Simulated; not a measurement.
# Charge state +1 of Hf_Al in AlN (P6_3mc)

One charge state (+1) of a substitutional impurity in AlN (P6_3mc), run in a cell of 72 host atoms with 1 Al taken out and 1 Hf put in.

Program: an electronic-structure code. Level of theory: plane-wave PAW DFT, r2SCAN; relaxation and single points of a defect supercell at fixed charge in a uniform background. Results are calculated unless marked as measured.

### Step 1. Starting point

The cell holds 72 atoms: 35 Al, 36 N and 1 Hf. Cell: a = 9.320 Å, b = 9.320 Å, c = 9.956 Å, α = 90.0°, β = 90.0°, γ = 120.0°. It derives from AlN (space group P6_3mc). Nearest the centre at fractional (0.444, 0.556, 0.500): Hf34 at 0.00 Å, N11 at 1.89 Å, N43 at 1.89 Å, N35 at 1.89 Å, N40 at 1.90 Å, Al9 at 3.07 Å, Al13 at 3.07 Å, Al41 at 3.07 Å. The cell carries charge +1.

As a file:

```xyz
72
Lattice="9.3196 0.0000 0.0000 -4.6598 8.0710 0.0000 0.0000 0.0000 9.9565" Properties=species:S:1:pos:R:3 pbc="T T T"
Al    1.5533    0.8968    2.4852
Al    0.0000    1.7936    4.9743
N     1.5533    0.8968    4.3848
N     0.0000    1.7936    1.8957
Al    1.5533    0.8968    7.4634
Al    0.0000    1.7936    9.9525
N     1.5533    0.8968    9.3631
N     0.0000    1.7936    6.8739
Al    0.0000    3.5871    2.4852
Al   -1.5533    4.4839    4.9743
N     0.0000    3.5871    4.3848
N    -1.5533    4.4839    1.8957
Al    0.0000    3.5871    7.4634
Al   -1.5533    4.4839    9.9525
N     0.0000    3.5871    9.3631
N    -1.5533    4.4839    6.8739
Al   -1.5533    6.2774    2.4852
Al   -3.1065    7.1742    4.9743
N    -1.5533    6.2774    4.3848
N    -3.1065    7.1742    1.8957
Al   -1.5533    6.2774    7.4634
Al   -3.1065    7.1742    9.9525
N    -1.5533    6.2774    9.3631
N    -3.1065    7.1742    6.8739
Al    4.6598    0.8968    2.4852
Al    3.1065    1.7936    4.9743
N     4.6598    0.8968    4.3848
N     3.1065    1.7936    1.8957
Al    4.6598    0.8968    7.4634
Al    3.1065    1.7936    9.9525
N     4.6598    0.8968    9.3631
N     3.1065    1.7936    6.8739
Al    3.1065    3.5871    2.4852
Hf    1.5533    4.4839    4.9743
N     3.1065    3.5871    4.3848
N     1.5533    4.4839    1.8957
Al    3.1065    3.5871    7.4634
Al    1.5533    4.4839    9.9525
N     3.1065    3.5871    9.3631
N     1.5533    4.4839    6.8739
Al    1.5533    6.2774    2.4852
Al    0.0000    7.1742    4.9743
N     1.5533    6.2774    4.3848
N     0.0000    7.1742    1.8957
Al    1.5533    6.2774    7.4634
Al    0.0000    7.1742    9.9525
N     1.5533    6.2774    9.3631
N     0.0000    7.1742    6.8739
Al    7.7663    0.8968    2.4852
Al    6.2130    1.7936    4.9743
N     7.7663    0.8968    4.3848
N     6.2130    1.7936    1.8957
Al    7.7663    0.8968    7.4634
Al    6.2130    1.7936    9.9525
N     7.7663    0.8968    9.3631
N     6.2130    1.7936    6.8739
Al    6.2130    3.5871    2.4852
Al    4.6598    4.4839    4.9743
N     6.2130    3.5871    4.3848
N     4.6598    4.4839    1.8957
Al    6.2130    3.5871    7.4634
Al    4.6598    4.4839    9.9525
N     6.2130    3.5871    9.3631
N     4.6598    4.4839    6.8739
Al    4.6598    6.2774    2.4852
Al    3.1065    7.1742    4.9743
N     4.6598    6.2774    4.3848
N     3.1065    7.1742    1.8957
Al    4.6598    6.2774    7.4634
Al    3.1065    7.1742    9.9525
N     4.6598    6.2774    9.3631
N     3.1065    7.1742    6.8739
```

The host's dielectric constants go in as inputs: (4.49, 4.49, 4.72) for the electrons alone, (8.15, 8.15, 9.65) with the ions, computed on the host (DFPT, PBEsol, on the r2SCAN cell), and a cell off the functional's own equilibrium shifts the ionic part.

The cell's shortest repeat is 9.3 Å.

### Step 2. Relaxation, r2SCAN

Random displacements of about 0.05 Å break the site symmetry at the start, so that the relaxation can reach a distorted minimum if there is one. Forces are taken at one point at (¼, ¼, ¼). The cell holds 1 electron fewer than the neutral one, with a uniform background that keeps it neutral on the whole.

qp1.relax/input.yaml reads:

```yaml
crystal:
  lattice:
    - [9.31956554, 9.0e-08, 0.0]
    - [-4.65978284, 8.07098046, 0.0]
    - [0.0, 0.0, 9.95647772]
  atoms:
    - { symbol: Al, position: [0.22222222, 0.11111111, 0.24960167] }
    - { symbol: Al, position: [0.11111111, 0.22222222, 0.49960167] }
    - { symbol: "N", position: [0.22222222, 0.11111111, 0.44039833] }
    - { symbol: "N", position: [0.11111111, 0.22222222, 0.19039833] }
    - { symbol: Al, position: [0.22222222, 0.11111111, 0.74960167] }
    - { symbol: Al, position: [0.11111111, 0.22222222, 0.99960167] }
    - { symbol: "N", position: [0.22222222, 0.11111111, 0.94039833] }
    - { symbol: "N", position: [0.11111111, 0.22222222, 0.69039833] }
    - { symbol: Al, position: [0.22222222, 0.44444444, 0.24960167] }
    - { symbol: Al, position: [0.11111111, 0.55555556, 0.49960167] }
    - { symbol: "N", position: [0.22222222, 0.44444444, 0.44039833] }
    - { symbol: "N", position: [0.11111111, 0.55555556, 0.19039833] }
    - { symbol: Al, position: [0.22222222, 0.44444444, 0.74960167] }
    - { symbol: Al, position: [0.11111111, 0.55555556, 0.99960167] }
    - { symbol: "N", position: [0.22222222, 0.44444444, 0.94039833] }
    - { symbol: "N", position: [0.11111111, 0.55555556, 0.69039833] }
    - { symbol: Al, position: [0.22222222, 0.77777778, 0.24960167] }
    - { symbol: Al, position: [0.11111111, 0.88888889, 0.49960167] }
    - { symbol: "N", position: [0.22222222, 0.77777778, 0.44039833] }
    - { symbol: "N", position: [0.11111111, 0.88888889, 0.19039833] }
    - { symbol: Al, position: [0.22222222, 0.77777778, 0.74960167] }
    - { symbol: Al, position: [0.11111111, 0.88888889, 0.99960167] }
    - { symbol: "N", position: [0.22222222, 0.77777778, 0.94039833] }
    - { symbol: "N", position: [0.11111111, 0.88888889, 0.69039833] }
    - { symbol: Al, position: [0.55555556, 0.11111111, 0.24960167] }
    - { symbol: Al, position: [0.44444444, 0.22222222, 0.49960167] }
    - { symbol: "N", position: [0.55555556, 0.11111111, 0.44039833] }
    - { symbol: "N", position: [0.44444444, 0.22222222, 0.19039833] }
    - { symbol: Al, position: [0.55555556, 0.11111111, 0.74960167] }
    - { symbol: Al, position: [0.44444444, 0.22222222, 0.99960167] }
    - { symbol: "N", position: [0.55555556, 0.11111111, 0.94039833] }
    - { symbol: "N", position: [0.44444444, 0.22222222, 0.69039833] }
    - { symbol: Al, position: [0.55555556, 0.44444444, 0.24960167] }
    - { symbol: Hf, position: [0.44444444, 0.55555556, 0.49960167] }
    - { symbol: "N", position: [0.55555556, 0.44444444, 0.44039833] }
    - { symbol: "N", position: [0.44444444, 0.55555556, 0.19039833] }
    - { symbol: Al, position: [0.55555556, 0.44444444, 0.74960167] }
    - { symbol: Al, position: [0.44444444, 0.55555556, 0.99960167] }
    - { symbol: "N", position: [0.55555556, 0.44444444, 0.94039833] }
    - { symbol: "N", position: [0.44444444, 0.55555556, 0.69039833] }
    - { symbol: Al, position: [0.55555556, 0.77777778, 0.24960167] }
    - { symbol: Al, position: [0.44444444, 0.88888889, 0.49960167] }
    - { symbol: "N", position: [0.55555556, 0.77777778, 0.44039833] }
    - { symbol: "N", position: [0.44444444, 0.88888889, 0.19039833] }
    - { symbol: Al, position: [0.55555556, 0.77777778, 0.74960167] }
    - { symbol: Al, position: [0.44444444, 0.88888889, 0.99960167] }
    - { symbol: "N", position: [0.55555556, 0.77777778, 0.94039833] }
    - { symbol: "N", position: [0.44444444, 0.88888889, 0.69039833] }
    - { symbol: Al, position: [0.88888889, 0.11111111, 0.24960167] }
    - { symbol: Al, position: [0.77777778, 0.22222222, 0.49960167] }
    - { symbol: "N", position: [0.88888889, 0.11111111, 0.44039833] }
    - { symbol: "N", position: [0.77777778, 0.22222222, 0.19039833] }
    - { symbol: Al, position: [0.88888889, 0.11111111, 0.74960167] }
    - { symbol: Al, position: [0.77777778, 0.22222222, 0.99960167] }
    - { symbol: "N", position: [0.88888889, 0.11111111, 0.94039833] }
    - { symbol: "N", position: [0.77777778, 0.22222222, 0.69039833] }
    - { symbol: Al, position: [0.88888889, 0.44444444, 0.24960167] }
    - { symbol: Al, position: [0.77777778, 0.55555556, 0.49960167] }
    - { symbol: "N", position: [0.88888889, 0.44444444, 0.44039833] }
    - { symbol: "N", position: [0.77777778, 0.55555556, 0.19039833] }
    - { symbol: Al, position: [0.88888889, 0.44444444, 0.74960167] }
    - { symbol: Al, position: [0.77777778, 0.55555556, 0.99960167] }
    - { symbol: "N", position: [0.88888889, 0.44444444, 0.94039833] }
    - { symbol: "N", position: [0.77777778, 0.55555556, 0.69039833] }
    - { symbol: Al, position: [0.88888889, 0.77777778, 0.24960167] }
    - { symbol: Al, position: [0.77777778, 0.88888889, 0.49960167] }
    - { symbol: "N", position: [0.88888889, 0.77777778, 0.44039833] }
    - { symbol: "N", position: [0.77777778, 0.88888889, 0.19039833] }
    - { symbol: Al, position: [0.88888889, 0.77777778, 0.74960167] }
    - { symbol: Al, position: [0.77777778, 0.88888889, 0.99960167] }
    - { symbol: "N", position: [0.88888889, 0.77777778, 0.94039833] }
    - { symbol: "N", position: [0.77777778, 0.88888889, 0.69039833] }
  host:
    repeats: [3, 3, 2]
    atoms:
      - { symbol: Al, position: [0.66666667, 0.33333333, 0.49920333] }
      - { symbol: Al, position: [0.33333333, 0.66666667, 0.99920333] }
      - { symbol: "N", position: [0.66666667, 0.33333333, 0.88079667] }
      - { symbol: "N", position: [0.33333333, 0.66666667, 0.38079667] }
total_charge: 1
basis:
  ecutwfc: 500
  xc_grid: 2
hamiltonian:
  xc: r2scan
  pseudopotentials: { kind: paw, paw: { folder: soft_1 } }
kpoints:
  mp_grid: { grid: [1, 1, 1], shift: [0.25, 0.25, 0.25] }
scf:
  occupations: { method: fixed }
  max_iter: 80
output:
  forces: true
  charged_corrections:
    epsilon: [4.49, 4.49, 4.72]
    static_epsilon: [8.15, 8.15, 9.65]
    defect_position: [0.444444, 0.555556, 0.499602]
relax:
  f_tol: 0.02
  max_steps: 80
  random_displacement: { amplitude: 0.05, seed: 5719 }
checkpoint:
  write: "../qp1.relax.run"
  compress: false
  write_wavefunctions: true
  write_every: 100000
```

The run is started by

```sh
$ dft run input.yaml --threads 4 --pin off --max-ram 7536MiB --backend cpu --events-out ev --progress --plain --runs-dir out
```

Numbers of over 12 decimals in the logs are rounded to 6 here.

Log:

```text
[... repeated set-up lines and file paths are left out, and long positions are rounded to six places ...]
Engine: dft, aarch64-unknown-linux-gnu
Pseudopotentials: kind: paw
Pseudopotential: Al, paw, valence charge 3, recommended cutoff 500 eV (meta_gga), soft_1/Al.paw
Pseudopotential: N, paw, valence charge 5, recommended cutoff 500 eV (meta_gga), soft_1/N.paw
Pseudopotential: Hf, paw, valence charge 26, recommended cutoff 500 eV (meta_gga), soft_1/Hf.paw
Functional definition: r2SCAN
  parameter k0 = 0.174
  parameter k1 = 0.065
  parameter a1 = 4.9479
  exchange = r2scan_x(k0 = k0, k1 = k1, a1 = a1)
  correlation = r2scan_c
Crystal: 72 atoms, lattice volume = 748.907 Å³
Basis set: ecut = 500 eV, 18913 PW (Γ), exchange–correlation on 144×144×150 points (8 copies of the dense FFT grid, shifted against one another)
Bands: 227, of which v1, the nominal top of the filled ones, is band 155 counted from 1 (154 counted from 0)
Symmetry: 1 space group operations
k-points: 1
Non-local potential: Al, projectors of the file, l = 0: 2, l = 1: 2, l = 2: 1
Non-local potential: N, projectors of the file, l = 0: 2, l = 1: 2, l = 2: 1
Non-local potential: Hf, projectors of the file, l = 0: 3, l = 1: 2, l = 2: 2, l = 3: 3
PAW form: soft (Blöchl's): semilocal exchange-correlation on the pseudo side does not see the compensation charge
PAW frozen core: Al, regenerated for the run's functional (the file was generated under x = pbe(κ = 0.804, μ = 0.219515), c = pbe(β = 0.066725))
PAW frozen core: N, regenerated for the run's functional (the file was generated under x = pbe(κ = 0.804, μ = 0.219515), c = pbe(β = 0.066725))
PAW frozen core: Hf, regenerated for the run's functional (the file was generated under x = pbe(κ = 0.804, μ = 0.219515), c = pbe(β = 0.066725))
PAW one-centre angular grid: Al, 302 points (default); XC on 160 Gauss nodes
PAW one-centre angular grid: N, 302 points (default); XC on 160 Gauss nodes
PAW one-centre angular grid: Hf, 974 points (default); XC on 224 Gauss nodes
Initial density: superposition of atomic densities (chi_scale 0.1, normalization cell, long waves kept (reshape's long-wave potential 0.60 eV rms))
Initial wavefunctions: pseudopotential atomic-orbital guess
Functional: x = r2scan, c = r2scan; τ floored in thin density (d = 2e-4 eV/Å³)
SCF iter   1: F=—  HF=-48678.207614 eV  |F-HF|=—  |Δ(HF+E_count)|=         —  Δρ=1.41e-1  dr2=2.16e2  dr2_τ=2.05e1  ethr=3.10e-3  ⟨swp⟩=4.0  Hψ=760  notcnv=0  defer=70
preconditioner: auto → Resta (q_TF=auto, 2.355 Å⁻¹)  ε∞=3.4  [insulator: Δε(μ)=0.449 eV  Ē_g=14.740 eV  n_scr=162 (ndim 8)  ℏωp=23.0 eV  f_vac=0.000  ε∞_Penn≈3.4]
SCF iter   2: F=—  HF=-48623.372574 eV  |F-HF|=—  |Δ(HF+E_count)|=    5.48e1  Δρ=4.95e-2  dr2=1.76e1  dr2_τ=4.04e0  ethr=3.10e-3  ⟨swp⟩=4.0  Hψ=520  notcnv=0  defer=69
SCF iter   3: F=—  HF=-48625.342809 eV  |F-HF|=—  |Δ(HF+E_count)|=    1.97e0  Δρ=2.63e-2  dr2=3.76e0  dr2_τ=3.80e-1  ethr=3.10e-3  ⟨swp⟩=5.0  Hψ=430  notcnv=0  defer=67
SCF iter   4: F=—  HF=-48625.230762 eV  |F-HF|=—  |Δ(HF+E_count)|=   1.12e-1  Δρ=1.17e-2  dr2=7.13e-1  dr2_τ=7.64e-2  ethr=1.21e-3  ⟨swp⟩=3.0  Hψ=399  notcnv=0  defer=70
SCF iter   5: F=—  HF=-48625.257659 eV  |F-HF|=—  |Δ(HF+E_count)|=   2.69e-2  Δρ=2.54e-3  dr2=3.38e-2  dr2_τ=9.64e-3  ethr=2.30e-4  ⟨swp⟩=2.0  Hψ=280  notcnv=0  defer=70
SCF iter   6: F=—  HF=-48625.248617 eV  |F-HF|=—  |Δ(HF+E_count)|=   9.04e-3  Δρ=1.03e-3  dr2=5.78e-3  dr2_τ=1.41e-3  ethr=1.09e-5  ⟨swp⟩=3.0  Hψ=322  notcnv=0  defer=70
SCF iter   7: F=—  HF=-48625.247409 eV  |F-HF|=—  |Δ(HF+E_count)|=   1.21e-3  Δρ=2.73e-4  dr2=4.67e-4  dr2_τ=3.72e-5  ethr=1.87e-6  ⟨swp⟩=2.0  Hψ=384  notcnv=0  defer=70
SCF iter   8: F=—  HF=-48625.247777 eV  |F-HF|=—  |Δ(HF+E_count)|=   3.68e-4  Δρ=9.37e-5  dr2=6.00e-5  dr2_τ=8.68e-6  ethr=1.51e-7  ⟨swp⟩=2.0  Hψ=316  notcnv=0  defer=70
SCF iter   9: F=—  HF=-48625.247769 eV  |F-HF|=—  |Δ(HF+E_count)|=   8.41e-6  Δρ=4.13e-5  dr2=1.29e-5  dr2_τ=2.46e-6  ethr=3.23e-9  ⟨swp⟩=4.0  Hψ=656  notcnv=0
SCF iter  10: F=-48625.247766 eV  HF=-48625.247767 eV  |F-HF|=3.89e-7  |Δ(HF+E_count)|=   2.19e-6  Δρ=9.66e-6  dr2=6.81e-7  dr2_τ=1.53e-7  ethr=3.23e-9  ⟨swp⟩=3.0  Hψ=537  notcnv=0
SCF 1 converged in 10 iterations: F = -48625.247766 eV  dr2 = 6.81e-7
  greatest PAW one-centre occupation: 0.998 electrons in one spin orbital (limit 2), on the Hf atom at site 33 (counted from 0), in its partial waves of l = 3
relax step   1: F+E_penalty+E_count = -48625.24776647 eV  Δ(F+E_penalty+E_count) = +0.000e0 eV  max|allowed force component| = 4.854e0 eV/Å  Δτ_max = 0.0000 Å  (10 SCF iters, dr2 threshold 1.00e-5 eV, accepted)
[... the SCF cycles and remarks between the steps are left out from here to the last step ...]
relax step   2: F+E_penalty+E_count = -48628.14928275 eV  Δ(F+E_penalty+E_count) = -2.902e0 eV  max|allowed force component| = 1.010e0 eV/Å  Δτ_max = 0.1378 Å  (6 SCF iters, dr2 threshold 1.00e-4 eV, accepted)
relax step   3: F+E_penalty+E_count = -48628.85975656 eV  Δ(F+E_penalty+E_count) = -7.105e-1 eV  max|allowed force component| = 8.748e-2 eV/Å  Δτ_max = 0.0480 Å  (6 SCF iters, dr2 threshold 6.37e-5 eV, accepted)
relax step   4: F+E_penalty+E_count = -48628.85414711 eV  Δ(F+E_penalty+E_count) = +5.609e-3 eV  max|allowed force component| = 2.130e-1 eV/Å  Δτ_max = 0.0171 Å  (7 SCF iters, dr2 threshold 4.78e-7 eV, rejected (line search))
SCF iter   1: F=—  HF=-48628.865290 eV  |F-HF|=—  |Δ(HF+E_count)|=         —  Δρ=1.46e-3  dr2=1.40e-2  dr2_τ=3.94e-2  ethr=7.27e-5  ⟨swp⟩=5.0  Hψ=385  notcnv=0  defer=70
SCF iter   2: F=—  HF=-48628.863545 eV  |F-HF|=—  |Δ(HF+E_count)|=   1.74e-3  Δρ=6.32e-4  dr2=2.86e-3  dr2_τ=1.01e-4  ethr=4.51e-6  ⟨swp⟩=2.0  Hψ=391  notcnv=0  defer=70
SCF iter   3: F=—  HF=-48628.862974 eV  |F-HF|=—  |Δ(HF+E_count)|=   5.71e-4  Δρ=1.99e-4  dr2=2.19e-4  dr2_τ=1.99e-5  ethr=9.23e-7  ⟨swp⟩=2.0  Hψ=317  notcnv=0  defer=70
SCF iter   4: F=—  HF=-48628.863004 eV  |F-HF|=—  |Δ(HF+E_count)|=   2.96e-5  Δρ=7.46e-5  dr2=3.74e-5  dr2_τ=7.28e-6  ethr=7.08e-8  ⟨swp⟩=2.0  Hψ=316  notcnv=0  defer=70
SCF iter   5: F=—  HF=-48628.862475 eV  |F-HF|=—  |Δ(HF+E_count)|=   5.29e-4  Δρ=1.77e-5  dr2=1.84e-6  dr2_τ=2.04e-7  ethr=1.21e-8  ⟨swp⟩=2.0  Hψ=310  notcnv=0  defer=67
SCF iter   6: F=—  HF=-48628.862476 eV  |F-HF|=—  |Δ(HF+E_count)|=   7.89e-7  Δρ=7.15e-6  dr2=2.47e-7  dr2_τ=3.52e-8  ethr=5.95e-10  ⟨swp⟩=2.0  Hψ=315  notcnv=0  defer=67
SCF iter   7: F=-48628.862476 eV  HF=-48628.862476 eV  |F-HF|=1.91e-8  |Δ(HF+E_count)|=   6.97e-8  Δρ=3.01e-6  dr2=3.68e-8  dr2_τ=5.83e-9  ethr=3.23e-11  ⟨swp⟩=4.0  Hψ=671  notcnv=0
SCF 5 converged in 7 iterations: F = -48628.862476 eV  dr2 = 3.68e-8
relax step   5: F+E_penalty+E_count = -48628.86247575 eV  Δ(F+E_penalty+E_count) = -2.719e-3 eV  max|allowed force component| = 1.582e-2 eV/Å  Δτ_max = 0.0084 Å  (7 SCF iters, accepted)
NSCF: frozen V_eff on 1 k-points
the band table was solved once a step of the walk had ended and its energy, with any forces and stress, was formed, with the checks that follow a solve (1235 applications of the Hamiltonian). They found nothing against the state; [...]
iter 1 solved again at ethr=1.19e-11 eV; its pass at ethr=3.10e-3 eV (dr2=3.68e-8 eV) is discarded
SCF iter   1: F=—  HF=-48628.862476 eV  |F-HF|=—  |Δ(HF+E_count)|=         —  Δρ=3.01e-6  dr2=3.68e-8  dr2_τ=5.83e-9  ethr=1.19e-11  ⟨swp⟩=2.0  Hψ=635  notcnv=0
SCF iter   2: F=-48628.862476 eV  HF=-48628.862476 eV  |F-HF|=1.11e-9  |Δ(HF+E_count)|=   3.25e-9  Δρ=1.48e-6  dr2=7.94e-9  dr2_τ=1.00e-9  ethr=1.19e-11  ⟨swp⟩=4.0  Hψ=548  notcnv=0
SCF 6 converged in 2 iterations: F = -48628.862476 eV  dr2 = 7.94e-9
NSCF: frozen V_eff on 1 k-points
the band table was solved once a step of the walk had ended and its energy, with any forces and stress, was formed, with the checks that follow a solve (802 applications of the Hamiltonian). They found nothing against the state; [...]
SCF converged after 2 iterations
Free energy (F): -48628.862476 eV
Harris-Foulkes:  -48628.862476 eV  (|F-HF|=1.11e-9)
Internal energy: -48628.862476 eV  (E = F + TS)
E sigma→0 (E₀):  -48628.862476 eV
Fermi energy:    7.057340 eV
--- Per-component energies (eV) ---
  E_band       = 238.906053
  E_kinetic    = 6062.048583
  E_local      = -18030.364098  (includes V_loc(G=0)·N_el)
  E_nonlocal   = 1619.392628
  E_hartree    = 7894.527543
  E_xc         = -3678.631136
  E_vxc        = -4486.101680  (∫ρ·V_xc dr)
  E_paw        = -29028.545433  (= ΣΔE_a)
  E_vpaw       = -953.684633  (= ΣTr[D̂ρ^β])
  E_aug_tail   = 0.000518  (compensation charges beyond the density's cutoff)
  E_vtau       = 238.562825  (kinetic-family band-sum trace: ∫τ·v_τ [+ j·A + Jᵃ·Aᵃ] dr)
  E_ewald      = -13464.444517
  E_core_change = -2.846562  (= ΣΔE_core)
  E_smearing   = -0.000000  (= −TS)
  E_closure    = 0.000000  (closes the sum)
  E_deformation_potential = 17.670943  (in the stress; not in F)
  Σ components = -48628.862476   (vs F -48628.862476, Δ=0.00e0)
--- Forces (eV/Å), atoms counted from 1 ---
  atom   1  Al     0.00685098     0.00702693    -0.00793170
  atom   2  Al     0.00180097     0.00445216    -0.00526867
  [... 6 atoms left out ...]
  atom   9  Al    -0.01321223    -0.00280572    -0.00784405
  [... 1 atom left out ...]
  atom  11  N     -0.00594807     0.00335832     0.00625463
  [... 1 atom left out ...]
  atom  13  Al     0.00485625     0.00498834    -0.00603315
  [... 20 atoms left out ...]
  atom  34  Hf     0.00538680     0.00234466    -0.01131056
  atom  35  N     -0.00345721    -0.00142105     0.01247637
  [... 1 atom left out ...]
  atom  37  Al    -0.00882481     0.00381854     0.00603985
  [... 2 atoms left out ...]
  atom  40  N      0.00211760    -0.00232075    -0.00788883
  atom  41  Al    -0.00349189     0.01294040    -0.00248225
  [... 1 atom left out ...]
  atom  43  N     -0.00311600     0.00757918     0.00902876
  [... 1 atom left out ...]
  atom  45  Al    -0.00570530    -0.01280418    -0.00450767
  [... 27 atoms left out ...]
  max |Σ_I F_I| component: 1.39e-2 eV/Å
--- Charged-cell corrections in eV (Makov–Payne, q = +1.000 e, ε = [8.150, 8.150, 9.650]) ---
  F (periodic)     = -48628.862476  (uncorrected; the corrections below are reported, never added to it)
  E_corr1          = +0.262777  (monopole, q²α_M/2ε̄L, of the cell on which ε is isotropic)
  F Makov-Payne    = -48628.599698  (F + E_corr1; no measured alignment; for a localised charge, not one spread in a band: unchecked)
  no potential alignment in this run, which stands beside a crystal: run the host's input off dft write-host-input, and read the two finished runs by dft place-levels (neither reads a slab, a wire or a sheet, whose cell leaves a vacuum)
--- Band table (eV) ---
  k-point 0: bands = ["-54.4821", "-22.7443", "-22.7398", "-22.7175", [... 219 left out ...] "18.1279", "18.1605", "18.1949", "18.3309"]
--- Relaxed structure (5 steps of the walk, 4 accepted, 0 SCFs on fresh bases) ---
  F+E_penalty+E_count = -48628.86247575 eV   max|allowed force component| = 1.582e-2 eV/Å
  atoms:
    - { symbol: Al, position: [0.221813, 0.110535, 0.249406] }
    - { symbol: Al, position: [0.105838, 0.217054, 0.500410] }
    [... 6 atoms left out ...]
    - { symbol: Al, position: [0.216537, 0.441618, 0.244282] }
    [... 1 atom left out ...]
    - { symbol: N, position: [0.205864, 0.436710, 0.435552] }
    [... 1 atom left out ...]
    - { symbol: Al, position: [0.217920, 0.442332, 0.755106] }
    [... 20 atoms left out ...]
    - { symbol: Hf, position: [0.444557, 0.555264, 0.495013] }
    - { symbol: N, position: [0.563558, 0.436283, 0.435460] }
    [... 1 atom left out ...]
    - { symbol: Al, position: [0.557570, 0.442239, 0.755149] }
    [... 2 atoms left out ...]
    - { symbol: N, position: [0.444611, 0.555378, 0.699841] }
    - { symbol: Al, position: [0.558090, 0.783260, 0.244247] }
    [... 1 atom left out ...]
    - { symbol: N, position: [0.563046, 0.793971, 0.435551] }
    [... 1 atom left out ...]
    - { symbol: Al, position: [0.557595, 0.782028, 0.755123] }
    [... 27 atoms left out ...]
```

It took 92 s on 4 threads of Arm Neoverse V1, shared host; peak memory 1.7 GiB.

(Part 1 of 2 ends here.)

[Logs are printed without paths, hosts, clocks, repeated set-up lines and the standing remarks that a program may print on its own settings, such as how far it seeks lower states.]

[Hosts, paths, dates, database ids (printed as entryN), source tags and the programs' standing remarks are cut or masked in the printed files.]

[A defect's name tells the site on which it was built; relaxed atoms can leave that site.]

[For some hosts the program warned that the k-mesh of the response run may be too coarse for force constants and the static dielectric constant; such warnings are not shown here.]
